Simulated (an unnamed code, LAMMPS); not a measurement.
# Which site? a vacancy of O in glassy 32SiO2-46B2O3-11MgO-11CaO (mol %) (137 atoms): runs compared

Aim: make a vacancy of O at several sites of glassy 32SiO2-46B2O3-11MgO-11CaO (mol %) (137 atoms), relax each, and compare their energies.

Computed with the unnamed code: Kohn-Sham DFT, PBE, PAW (set soft_2), plane waves.

### Step 1. The cell as built

The cell holds 137 atoms: 12 Si, 34 B, 4 Mg, 4 Ca and 83 O. Cell: a = 11.464 Å, b = 11.464 Å, c = 11.464 Å, α = 90.0°, β = 90.0°, γ = 90.0°. 137 atoms (12 Si, 34 B, 4 Mg, 4 Ca, 83 O) placed at random at 2.18 g/cm³, melted at 3000 K for 20 ps at fixed volume with the Buckingham and Coulomb pair potential of Guillot and Sator (Geochim. Cosmochim. Acta 71, 1249 (2007)) with the boron terms of Wang et al. (J. Non-Cryst. Solids 498, 294 (2018)). Quenched from 3000 K to 300 K at 1000 K/ps and fixed volume, held 10 ps at zero pressure.

Limits known from the start: The quench rate of 1000 K/ps is orders of magnitude faster than experiment, which tends to freeze in extra defects. The network of bonds at the start is that of the classical potential that made the cell, and needn't be the one that DFT or experiment would give. Sampling is at Γ alone, for a cell whose shortest periodic width is 11 Å.

### Step 2. The reference run

The reference is a single point at the end of the relaxation.

Every defect cell starts from the geometry of this run and is relaxed in the fixed cell.

Its input, with most atom lines left out:

```yaml
crystal:
  lattice:
    - [11.46434, 0.0, 0.0]
    - [0.0, 11.46434, 0.0]
    - [0.0, 0.0, 11.46434]
  atoms:
    - { symbol: Si, position: [0.16985, 0.67794, 0.78288] }
    - { symbol: Si, position: [0.46485, 0.96132, 0.67207] }
    - { symbol: Si, position: [0.50943, 0.36844, 0.80751] }
    - { symbol: Si, position: [0.27509, 0.39402, 0.38949] }
    - { symbol: Si, position: [0.68922, 0.89143, 0.3835] }
    - { symbol: Si, position: [0.36938, 0.72794, 0.05991] }
    - { symbol: Si, position: [0.98332, 0.28578, 0.62233] }
    [... atom lines 8 to 137 left out ...]
kpoints:
  mp_grid: { grid: [1, 1, 1] }
hamiltonian:
  xc: pbe
scf:
  occupations: { method: gaussian, width: 0.025 }
output:
  forces: true
  stress: true
  populations: intrinsic
  dos:
    method: { smearing: { sigma: 0.08 } }
    de: 0.1
    projected: { site_lists: { B: [B], Ca: [Ca], Mg: [Mg], O: [O], Si: [Si] } }
  eigenvalues: true
  write_density: true
  write_potential: true
  volumetric_format: npy
  elf: true
```

| Property | Result |
| --- | --- |
| free energy per atom | -548.3524 eV/atom |
| r.m.s. force component | 0.01054 eV/Å |
| pressure | 0.942 GPa |

Filled and empty levels are parted by 4.18 eV (at Γ alone); a semilocal functional tends to put such gaps too low. In a disordered cell it changes from sample to sample, and tail or defect levels can set it.

### Step 3. The runs

Each row is one run, on 4 threads of Arm Neoverse V2, shared host. The free energy is the program's total, comparable only between runs with the same functional, potentials and atoms.

```csv
run,atoms,outcome,"ionic steps, all passes",free energy (eV),time,host memory (GiB)
Single point at the start,137,converged,-,-75112.288,19 s,2.3
Relaxation,137,converged,22,-75124.274,5.6 min,2.3
Single point at the relaxed geometry,137,converged,-,-75124.274,34 s,2.3
"Vacancy of O, site O58",136,converged,11,-74554.400,8.5 min,3.8
"Vacancy of O, site O89",136,converged,10,-74553.081,8 min,3.8
"Vacancy of O, site O96",136,converged,35,-74554.644,24 min,4.0
"Vacancy of O, site O107",136,converged,11,-74554.280,7.4 min,3.8
"Vacancy of O, site O90",136,converged,29,-74554.349,20 min,3.9
"Vacancy of O, site O57",136,converged,16,-74554.092,11 min,3.9
```

In some runs the program notes that starting moments were not kept.

The surroundings of site O96, the cheapest one, after relaxation: 12 atoms, nearest first, with positions taken from that point. Atoms keep their numbers of the cell before the removal, where the removed atom was number 96.

```csv
atom,x,y,z,distance (Å),bonds
B30,0.33,-0.27,0.91,1.01,3
Si12,-1.18,0.33,-0.43,1.30,4
O58,1.47,-0.81,0.39,1.72,2
O101,0.19,-0.29,2.29,2.32,2
O120,-1.24,1.91,-0.89,2.45,2
O98,-1.46,-0.35,-1.98,2.49,3
O124,-2.55,-0.03,0.34,2.58,2
O85,1.09,2.15,1.17,2.68,2
O67,0.68,-0.77,-2.77,2.95,2
B38,2.56,-1.63,0.34,3.06,3
B16,-0.63,-0.52,-3.07,3.18,3
O88,-1.37,-2.87,-0.41,3.21,2
```

The column of bonds counts only the pairs O-B within 1.83 Å, O-Si within 2.08 Å, O-Ca within 2.83 Å, O-Mg within 2.48 Å, B-Si within 2.20 Å; other neighbours, such as metal atoms beside each other in a compound, aren't counted, and periodic images can show an atom twice.

### Step 4. The sites compared

All these cells hold the same atoms, so their energies can be compared with no chemical potential.

```csv
site,neighbours,mean distance (Å),atoms within 6 Å,energy over the best site (eV),before relaxation (eV),gain on relaxing (eV)
O96,SiB,1.49,74,0.00,0.63,1.85
O58,B2,1.36,76,0.24,1.10,2.07
O90,CaB2,1.76,79,0.30,1.05,1.97
O107,SiB,1.54,78,0.36,0.00,0.86
O57,B2,1.37,85,0.55,0.89,1.56
O89,Ca2MgB,2.07,81,1.56,0.47,0.13
```

Neighbours are those of the relaxed host within 1.83 Å (O-B), 2.08 Å (O-Si), 2.83 Å (O-Ca), 2.48 Å (O-Mg); other pairs aren't counted.

### Step 5. Outcome

The cheapest site is O96 (2 neighbours, SiB); the dearest, O89 (4 neighbours, Ca2MgB), costs 1.6 eV more. By coordination the energies over the best site are 0.00 to 0.55 eV with 2 neighbours, 0.30 eV with 3 neighbours and 1.56 eV with 4 neighbours. The chemistry differs between sites, which can decide the order more than coordination does: at O96 B moved to within 1.0 Å of the empty place; at O58 B moved to within 0.7 Å of the empty place; at O90 B moved to within 0.8 Å of the empty place; at O57 B moved to within 1.0 Å of the empty place. At O90 (largest move 1.7 Å) other atoms changed place, so the end state is more than the plain defect. Relaxation changes the order: the best site before relaxing was O107.

**Limits.** Defects are neutral and interact with their images. The reference ran with gaussian smearing of 0.025 eV, but 6 of the 6 defect cells with fermi-dirac smearing of 0.025 eV, spin polarised. In a disordered cell the relaxation can also rearrange atoms far from the site. In the spin-polarised runs the search for a state of lower energy was switched off. Only 6 of the 83 O sites were tried; unless symmetry makes the others alike to these, a cheaper one may exist.

The DFT runs together took 86 min of wall time.

[Logs are printed without paths, hosts, clocks, repeated set-up lines and the standing remarks that a program may print on its own settings, such as how far it seeks lower states.]

[Hosts, paths, dates, database ids (printed as entryN), source tags and the programs' standing remarks are cut or masked in the printed files.]
